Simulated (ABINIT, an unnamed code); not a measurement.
# Rb (Im-3m): electron-phonon coupling, part 6 of 6

Aim: phonons of metallic Rb (Im-3m) and how strongly they couple to the electrons.

ABINIT 10.8.3; DFT PBE, scalar-relativistic, plane waves, PseudoDojo norm-conserving pseudopotentials.

So far, electron-phonon coupling constant: step 9 (coupling on the Fermi surface) 0.211; step 10 (integration Gaussian, broadening 0.005 Ha) 0.205; step 11 (integration Gaussian, broadening 0.01 Ha) 0.196. Also logarithmic mean frequency weighted by the coupling (K): step 9 30.4; step 10 30.8; step 11 29.9.

The database entry behind the starting cell lists a temperature near 78 K, so it need not match the best structure at ambient conditions.

### 13. A second program

A second program on the same cell, potentials, cutoff and meshes tests the implementation of the phonon response, not its convergence. Its couplings are summed in its own way.

This step: DFT PBE, scalar-relativistic, plane waves, PseudoDojo norm-conserving pseudopotentials (unnamed code).

Input file input.yaml:

```yaml
crystal:
  lattice:
    - [-2.8383080121, 2.8383080121, 2.8383080121]
    - [2.8383080121, -2.8383080121, 2.8383080121]
    - [2.8383080121, 2.8383080121, -2.8383080121]
  atoms:
    - { symbol: Rb, position: [0.0, 0.0, 0.0] }
kpoints:
  mp_grid: { grid: [8, 8, 8] }
hamiltonian:
  xc: pbe
  pseudopotentials: { kind: nc, accuracy: standard }
scf:
  occupations: { method: gaussian, width: 0.27211 }
output:
  eigenvalues: true
basis:
  ecutwfc: 544.228
phonons:
  method: dfpt
  qmesh: [4, 4, 4]
  temperatures: { t_max: 1000, t_step: 50 }
  qpath:
    path:
      - [[0.0, 0.0, 0.0], [0.5, -0.5, 0.5], [0.0, 0.0, 0.5], [0.0, 0.0, 0.0], [0.25, 0.25, 0.25], [0.5, -0.5, 0.5]]
      - [[0.25, 0.25, 0.25], [0.0, 0.0, 0.5]]
    npoints: 10
  electrical_resistivity: { temperatures: [77, 300], mesh: [16, 16, 16] }
```

Command:

```console
> dft run input.yaml --threads 4 --pin off --max-ram 8192MiB --backend cpu --events-out ev --progress --plain --runs-dir out
```

Numbers of over 12 decimals in the logs are rounded to 6 here.

The program printed:

```text
Warning: basis.ecutwfc = 544.228 eV is below the records' recommended 630 eV, and the density's cutoff is lower with it unless basis.ecutrho_ratio is high enough to keep the records' density cutoff: compare with a run at a higher cutoff
Engine: dft, aarch64-unknown-linux-gnu
Pseudopotentials: kind: nc
Pseudopotential: Rb, nc, valence charge 9, recommended cutoff 630 eV (normal), Rb.nc.paw (PseudoDojo's, or run here from an input of PseudoDojo's; its table is named by hamiltonian.pseudopotentials.accuracy)
Functional definition: PBE
  parameter kappa = 0.804
  parameter beta = 0.066725
  exchange = pbe_x(kappa = kappa, mu = beta*pi^2/3)
  correlation = pbe_c(beta = beta)
Crystal: 1 atoms, lattice volume = 91.462 Å³
Basis set: ecut = 544.228 eV, 2659 PW (Γ), exchange–correlation on 80×80×80 points (8 copies of the dense FFT grid, shifted against one another)
Bands: 9, of which v1, the nominal top of the filled ones, is band 5 counted from 1 (4 counted from 0)
Symmetry: 48 space group operations
k-points: 29 of 512
Non-local potential: Rb, projectors of the file, l = 0: 2, l = 1: 2, l = 2: 2, l = 3: 1
Initial density: superposition of atomic densities (chi_scale 0.1, normalization cell)
Initial wavefunctions: pseudopotential atomic-orbital guess
Functional: x = pbe(κ = 0.804, μ = 0.219515), c = pbe(β = 0.066725)
SCF iter   1: F=—  HF=-734.810261 eV  |F-HF|=—  |Δ(HF+E_count)|=         —  Δρ=2.62e-3  dr2=1.82e-2  ethr=3.10e-3  ⟨swp⟩=6.3  Hψ=2256  notcnv=0
preconditioner: auto → Kerker (q_TF=auto, 1.854 Å⁻¹)  [metal: Δε(μ)=0.097 eV  Ē_g=3.560 eV  σ=0.272 eV  W_gap=0.20  n_scr=12 (ndim 8)  ℏωp=3.9 eV  f_vac=0.000  D(μ)=1.01/eV (n_scr^D=0)]
SCF iter   2: F=—  HF=-734.808276 eV  |F-HF|=—  |Δ(HF+E_count)|=   1.98e-3  Δρ=1.70e-3  dr2=9.02e-3  ethr=2.02e-4  ⟨swp⟩=1.0  Hψ=494  notcnv=0
SCF iter   3: F=—  HF=-734.807311 eV  |F-HF|=—  |Δ(HF+E_count)|=   9.65e-4  Δρ=6.94e-4  dr2=7.11e-4  ethr=1.00e-4  ⟨swp⟩=2.6  Hψ=378  notcnv=0
SCF iter   4: F=—  HF=-734.807481 eV  |F-HF|=—  |Δ(HF+E_count)|=   1.71e-4  Δρ=3.25e-4  dr2=5.19e-5  ethr=7.90e-6  ⟨swp⟩=2.2  Hψ=394  notcnv=0
SCF iter   5: F=—  HF=-734.807467 eV  |F-HF|=—  |Δ(HF+E_count)|=   1.40e-5  Δρ=4.31e-5  dr2=1.33e-6  ethr=5.76e-7  ⟨swp⟩=2.4  Hψ=383  notcnv=0
SCF iter   6: F=—  HF=-734.807469 eV  |F-HF|=—  |Δ(HF+E_count)|=   2.05e-6  Δρ=7.39e-6  dr2=6.29e-8  ethr=1.48e-8  ⟨swp⟩=1.7  Hψ=282  notcnv=0
SCF iter   7: F=—  HF=-734.807469 eV  |F-HF|=—  |Δ(HF+E_count)|=   1.39e-7  Δρ=1.59e-6  dr2=1.31e-9  ethr=6.98e-10  ⟨swp⟩=2.6  Hψ=388  notcnv=0
SCF iter   8: F=—  HF=-734.807469 eV  |F-HF|=—  |Δ(HF+E_count)|=   1.76e-9  Δρ=1.47e-7  dr2=1.50e-11  ethr=1.46e-11  ⟨swp⟩=2.2  Hψ=380  notcnv=0
SCF iter   9: F=-734.807469 eV  HF=-734.807469 eV  |F-HF|=1.02e-12  |Δ(HF+E_count)|=  6.50e-11  Δρ=2.01e-8  dr2=2.84e-13  ethr=1.00e-12  ⟨swp⟩=6.8  Hψ=1384  notcnv=0
SCF 1 converged in 9 iterations: F = -734.807469 eV  dr2 = 2.84e-13
NSCF: frozen V_eff on 29 k-points
NSCF: frozen V_eff on 59 k-points
DFPT response loops at q = (0, 0, 0) (fractional): preconditioner auto → Kerker (q_TF=auto, 1.854 Å⁻¹) (partly filled bands, converged f_vac=0.000); β = 1.00, the filter's whole step (`scf.mixing.beta` (0.50) is not read by the response loops under this deck's `scf.mixing.preconditioner`; to damp them name `kerker` or `kerker_dos`, under which they read `scf.mixing.beta`, and type it under 1.00, their step now; both keys bind the ground state too); Broyden in place of MSR1
NSCF: frozen V_eff on 576 k-points
DFPT response loops at q = (0, 0, 0.25) (fractional): mixed as the last ones told, above
NSCF: frozen V_eff on 300 k-points
DFPT response loops at q = (0, 0, -0.5) (fractional): mixed as the last ones told, above
NSCF: frozen V_eff on 1024 k-points
DFPT response loops at q = (0, 0.25, 0.25) (fractional): mixed as the last ones told, above
NSCF: frozen V_eff on 174 k-points
DFPT response loops at q = (0.25, 0.25, 0.25) (fractional): mixed as the last ones told, above
NSCF: frozen V_eff on 328 k-points
DFPT response loops at q = (0.25, 0.25, -0.25) (fractional): mixed as the last ones told, above
NSCF: frozen V_eff on 576 k-points
DFPT response loops at q = (0.25, -0.5, -0.5) (fractional): mixed as the last ones told, above
NSCF: frozen V_eff on 118 k-points
DFPT response loops at q = (-0.5, -0.5, -0.5) (fractional): mixed as the last ones told, above
SCF iter   1: F=—  HF=-734.810261 eV  |F-HF|=—  |Δ(HF+E_count)|=         —  Δρ=2.62e-3  dr2=1.82e-2  ethr=3.10e-3  ⟨swp⟩=6.3  Hψ=2256  notcnv=0
SCF iter   2: F=—  HF=-734.808276 eV  |F-HF|=—  |Δ(HF+E_count)|=   1.98e-3  Δρ=1.70e-3  dr2=9.02e-3  ethr=2.02e-4  ⟨swp⟩=1.0  Hψ=494  notcnv=0
SCF iter   3: F=—  HF=-734.807311 eV  |F-HF|=—  |Δ(HF+E_count)|=   9.65e-4  Δρ=6.94e-4  dr2=7.11e-4  ethr=1.00e-4  ⟨swp⟩=2.6  Hψ=378  notcnv=0
SCF iter   4: F=—  HF=-734.807481 eV  |F-HF|=—  |Δ(HF+E_count)|=   1.71e-4  Δρ=3.25e-4  dr2=5.19e-5  ethr=7.90e-6  ⟨swp⟩=2.2  Hψ=394  notcnv=0
SCF iter   5: F=—  HF=-734.807467 eV  |F-HF|=—  |Δ(HF+E_count)|=   1.40e-5  Δρ=4.31e-5  dr2=1.33e-6  ethr=5.76e-7  ⟨swp⟩=2.4  Hψ=383  notcnv=0
SCF iter   6: F=—  HF=-734.807469 eV  |F-HF|=—  |Δ(HF+E_count)|=   2.05e-6  Δρ=7.39e-6  dr2=6.29e-8  ethr=1.48e-8  ⟨swp⟩=1.7  Hψ=282  notcnv=0
SCF iter   7: F=—  HF=-734.807469 eV  |F-HF|=—  |Δ(HF+E_count)|=   1.39e-7  Δρ=1.59e-6  dr2=1.31e-9  ethr=6.98e-10  ⟨swp⟩=2.6  Hψ=388  notcnv=0
SCF iter   8: F=—  HF=-734.807469 eV  |F-HF|=—  |Δ(HF+E_count)|=   1.76e-9  Δρ=1.47e-7  dr2=1.50e-11  ethr=1.46e-11  ⟨swp⟩=2.2  Hψ=380  notcnv=0
SCF iter   9: F=-734.807469 eV  HF=-734.807469 eV  |F-HF|=1.25e-12  |Δ(HF+E_count)|=  6.49e-11  Δρ=1.95e-8  dr2=2.75e-13  ethr=1.00e-12  ⟨swp⟩=2.4  Hψ=525  notcnv=0
SCF 2 converged in 9 iterations: F = -734.807469 eV  dr2 = 2.75e-13
NSCF: frozen V_eff on 29 k-points
NSCF: frozen V_eff on 29 k-points
[...]
SCF converged after 9 iterations
Free energy (F): -734.807469 eV
Harris-Foulkes:  -734.807469 eV  (|F-HF|=1.02e-12)
Internal energy: -734.770242 eV  (E = F + TS)
E sigma→0 (E₀):  -734.788856 eV
Entropy (-TS):   -0.037227 eV (-37.227 meV/atom)
Fermi energy:    1.956545 eV
--- Per-component energies (eV) ---
  E_band       = -118.841688
  E_kinetic    = 196.419999
  E_local      = -535.431119  (includes V_loc(G=0)·N_el)
  E_nonlocal   = -26.720842
  E_hartree    = 193.778748
  E_xc         = -188.941345
  E_vxc        = -140.667219  (∫ρ·V_xc dr)
  E_ewald      = -373.875683
  E_smearing   = -0.037227  (= −TS)
  E_closure    = 0.000000  (closes the sum)
  Σ components = -734.807469   (vs F -734.807469, Δ=0.00e0)
--- Band table (eV; the first three rows and the last of 29) ---
  k-point 0: bands = ["-26.9540", "-10.9926", "-10.9926", "-10.9926", "-0.0052", "5.6345", "5.6345", "5.6345", "6.5636"]
  k-point 1: bands = ["-26.9534", "-11.0065", "-10.9972", "-10.9926", "0.1775", "5.3142", "5.3955", "5.8022", "6.3098"]
  k-point 2: bands = ["-26.9519", "-11.0399", "-11.0082", "-10.9925", "0.6999", "4.4206", "4.9720", "6.2928", "6.3851"]
  k-point 28: bands = ["-26.9466", "-11.0596", "-11.0596", "-11.0596", "3.2217", "3.2217", "5.1946", "5.1946", "5.1946"]
--- Phonons (Γ-DFPT): 1 representative perturbation + reference (Σ response iterations 4) ---
  ASR residual: 8.027e-6 → 0.000e0 eV/Å²; symmetrization residual: 1.694e-21 eV/Å²
  ASR residual per site (eV/Å²): 8.03e-6
  Γ frequencies (cm⁻¹): 0.00 0.00 0.00
--- Phonons (arbitrary-q DFPT): 8 irreducible q on the 4×4×4 mesh ---
  q = [0.0000, 0.0000, 0.0000] (star 1, of the zone-centre solve; hermiticity 1.42e-23, symmetrization 8.44e-16): -0.00 0.00 0.00
  q = [0.0000, 0.0000, 0.2500] (star 12, 2 solved perturbations in 452 linear systems a pass and spin channel, the states on 288 of 512 k-point pairs; hermiticity 1.57e-12, symmetrization 6.74e-13, the responses' own estimated error 2.5e-7 eV/Å²): 6.59 21.04 33.02
  q = [0.0000, 0.0000, -0.5000] (star 6, 2 solved perturbations in 245 linear systems a pass and spin channel, the states on 150 of 512 k-point pairs; hermiticity 2.41e-13, symmetrization 6.06e-13, the responses' own estimated error 2.7e-7 eV/Å²): 9.06 29.90 47.25
  q = [0.0000, 0.2500, 0.2500] (star 24, 2 solved perturbations in 800 linear systems a pass and spin channel, the states on 512 of 512 k-point pairs; hermiticity 5.17e-9, symmetrization 6.25e-13, the responses' own estimated error 2.5e-7 eV/Å²): 18.02 32.96 43.27
  q = [0.2500, 0.2500, 0.2500] (star 2, 1 solved perturbation on 87 of 512 k-point pairs; hermiticity 1.24e-12, symmetrization 2.33e-12, the responses' own estimated error 2.4e-7 eV/Å²): 35.22 35.22 35.22
  q = [0.2500, 0.2500, -0.2500] (star 6, 2 solved perturbations in 264 linear systems a pass and spin channel, the states on 164 of 512 k-point pairs; hermiticity 7.27e-13, symmetrization 6.92e-13, the responses' own estimated error 2.7e-7 eV/Å²): 30.38 30.38 33.24
  q = [0.2500, -0.5000, -0.5000] (star 12, 2 solved perturbations in 452 linear systems a pass and spin channel, the states on 288 of 512 k-point pairs; hermiticity 6.47e-13, symmetrization 9.11e-13, the responses' own estimated error 2.5e-7 eV/Å²): 30.54 37.62 45.48
  q = [-0.5000, -0.5000, -0.5000] (star 1, 1 solved perturbation on 59 of 512 k-point pairs; hermiticity 1.15e-12, symmetrization 1.74e-12, the responses' own estimated error 2.6e-7 eV/Å²): 44.11 44.11 44.11
  sum rule: each row above includes the acoustic sum rule's correction from the zone centre's row sums; it moved no ω² by more than (0.16 cm⁻¹)²
  mesh force constants: q→R imaginary residual 0.00e0; ASR residual 8.027e-6 → 0.000e0 eV/Å²; symmetrization residual 2.220e-16 eV/Å²
  interpolated dispersion: 62 rows × 3 modes
  density of states and harmonic sums: on the 16×16×16 q-mesh, interpolated from the force constants of a 4×4×4 supercell (no non-analytic term)
  largest difference from the sums on the solved wave vectors: F 1.02e-2 eV, S 1.42e-5 and C_V 3.98e-6 eV/K
  zero-point energy: 0.005650 eV/cell   skipped modes (ω ≤ 0): 3   left out of the sums: 2.44e-4 of the cell's modes: C_V's classical limit lies that fraction below 3 k_B per atom; for a crystal, a wire or a layer, F and S can be off by more, and a phonons.interpolated_qmesh denser along its periods is the remedy for the sampling
--- Electrical resistivity: potentials and phonons of a 4×4×4 supercell ---
  scattering by harmonic phonons alone, with no dipole-dipole term; scattering by other electrons, impurities, surfaces and spin disorder is left out, and so is spin–orbit coupling
  the resistivity is that of a variational response, whose dependence on the energy is improved iteratively
  at the Fermi level of each mesh (of a tensor a third of its trace):
           mesh   spin    states/(eV spin)  plasma energy (eV)         λ      λ_tr    ħω_log (meV)
       16×16×16                     0.4525              3.6942    0.1825    0.1869           3.070
          8×8×8                     0.4644              3.7035    0.1881    0.1944           3.068
          4×4×4                     0.5067              3.7308    0.2216    0.2546           2.818
  resistivity on the deck's mesh, µΩ·cm:
     T (K)       trace/3  mesh converged            xx            yy            zz    lowest order   relaxation time
     77.00      3.9742e0              no      3.9742e0      3.9742e0      3.9742e0        4.1513e0          3.9706e0
    300.00      1.5868e1              no      1.5868e1      1.5868e1      1.5868e1        1.6532e1          1.5919e1
  mean free path at 77 K (of a tensor a third of its trace): 68.9 nm by what each carries, 65.7 by the Fermi surface alone
  Hall coefficient in a weak field at 77 K (a third of the trace): -5.509e-10 m³/C (as a tensor it moves by 4.0 % between the two finest meshes); by each state's relaxation time: -5.667e-10 m³/C; by a constant relaxation time: -5.606e-10 m³/C
  mean free path at 300 K (of a tensor a third of its trace): 17.2 nm by what each carries, 16.5 by the Fermi surface alone
  Hall coefficient in a weak field at 300 K (a third of the trace): -5.506e-10 m³/C (as a tensor it moves by 4.0 % between the two finest meshes); by each state's relaxation time: -5.652e-10 m³/C; by a constant relaxation time: -5.598e-10 m³/C
  the resistivity times a path that all electrons share, by the Fermi surface of the deck's mesh alone (a third of the trace): 2.612e-15 Ω·m²
  not converged in the mesh (λ; λ_tr; the resistivity at 77 K by 3.01 %; the resistivity at 300 K by 2.99 %): between neighbouring meshes, the two finest first, λ moves by 3.04 % and 17.83 %, λ_tr by 4.05 % and 30.92 % and the resistivity by up to 3.01 % and 32.40 %; an estimate, no bound, puts it up to 7.0e-7 % above the Boltzmann equation's exact value after up to 3 iterations (at most 30 are made, fewer where the estimate is under 1.0e-6 % of each spin channel's own resistivity)
  vibrations of 64 cells: unjudged by the run; compare a larger repeat
  the changes of the potential over all sites missed a rigid shift's by 0.00 % (the site terms' by 0.00 %)
  at the force constants' own smearing the fine mesh and the k-points of their solves give squared frequencies that differ by 1.1 % of the larger at the most, at (0, 0, 0.25)
```

Wall time 6.9 min (4 threads of Arm Neoverse N1, shared host); peak memory 7.5 GiB.

Numbers from this step:

```
sum-rule residual before enforcement                               : 8.03e-6 eV/Å²
mean frequency                                                     : 30.4 cm⁻¹
Debye temperature (second moment)                                  : 60 K
logarithmic mean frequency                                         : 27.8 cm⁻¹
electron-phonon coupling constant                                  : 0.1825
logarithmic mean frequency weighted by the coupling                : 35.6 K
lowest mode on the q mesh (acoustic ones at the zone centre apart) : 6.59 cm⁻¹
zero-point energy per atom                                         : 5.65 meV
vibrational entropy at 300 K                                       : 75.19 J/(mol atoms K)
```

Alpha^2 F against phonon energy; read off at these points:

| phonon energy (meV) | alpha^2 F |
| --- | --- |
| 0.25 | 1.0e-4 |
| 0.50 | 6.0e-4 |
| 0.75 | 0.00209 |
| 1.00 | 0.00790 |
| 1.25 | 0.0267 |
| 1.50 | 0.0311 |
| 1.75 | 0.0352 |
| 2.00 | 0.0400 |
| 2.25 | 0.0467 |
| 2.50 | 0.0409 |
| 2.75 | 0.0351 |
| 3.00 | 0.0358 |
| 3.25 | 0.0400 |
| 3.50 | 0.0450 |
| 3.75 | 0.0602 |
| 4.00 | 0.0609 |
| 4.25 | 0.0636 |
| 4.50 | 0.0674 |
| 4.75 | 0.0709 |
| 5.00 | 0.0927 |
| 5.25 | 0.153 |
| 5.50 | 0.230 |
| 5.75 | 0.0952 |

### 14. The two compared: ABINIT PseudoDojo and the unnamed code, PseudoDojo

Numbers from this step:

```yaml
root_mean_square_difference: 0.01 cm⁻¹
largest_difference: 0.01 cm⁻¹
root_mean_square_difference_on_the_path: 0 cm⁻¹
largest_difference_on_the_path: 0.1 cm⁻¹
```

The two runs side by side. Further quantities:

| quantity | ABINIT PseudoDojo | unnamed code, PseudoDojo |
| --- | --- | --- |
| λ | 0.2106 | 0.183 |
| ω_log (K) | 30.4 | 35.6 |

The interpolated bands of the two lie on top of each other.

At the solved wavevectors the largest difference (acoustic modes at Γ apart) is 0.02 % of the highest mode; λ differs by 15 %.

### 15. Results

```
space group after relaxation                                       : Im-3m
volume per atom                                                    : 91.5 Å³
q mesh                                                             : 4×4×4
lowest mode on the q mesh (acoustic ones at the zone centre apart) : 6.6 cm⁻¹
zero-point energy per atom                                         : 5.68 meV
heat capacity at 300 K                                             : 24.9 J/(mol atoms K)
vibrational entropy at 300 K                                       : 74.9 J/(mol atoms K)
electron-phonon coupling constant                                  : 0.211
logarithmic mean frequency weighted by the coupling                : 30.4 K
density of states at the Fermi level                               : 0.917 states/eV/cell
imaginary modes on the q mesh                                      : none
largest difference from the unnamed code, PseudoDojo                         : 0.01 cm⁻¹
```

What this shows: The electron-phonon coupling of Rb (Im-3m) is weak, λ = 0.21 with ω_log = 30 K; the meshes were not tested. Rb (Im-3m) is dynamically stable on the 4×4×4 mesh; its spectrum reaches 47 cm⁻¹. λ is 0.21 by tetrahedra on the dense mesh and 0.18 by the unnamed code's sums without a broadening; neither is converged in the meshes. ABINIT PseudoDojo and the unnamed code, PseudoDojo agree to 0.01 cm⁻¹ (0.02 % of the highest mode compared) on all solved modes but the acoustic ones at Γ. These are harmonic frequencies at zero temperature: anharmonic shifts and linewidths and thermal expansion are left out. In a metal the frequencies hang on the k mesh and the smearing, most of all near Kohn anomalies. The unnamed code warns that the cutoff lies 14 % under the one recommended for these files; agreement at one cutoff is not convergence.

[Host names and launcher messages were left out of these logs when they were recorded.]

[Logs are printed without paths, hosts, clocks, repeated set-up lines and the standing remarks that a program may print on its own settings, such as how far it seeks lower states.]

[Hosts, paths, dates, database ids (printed as entryN), source tags and the programs' standing remarks are cut or masked in the printed files.]
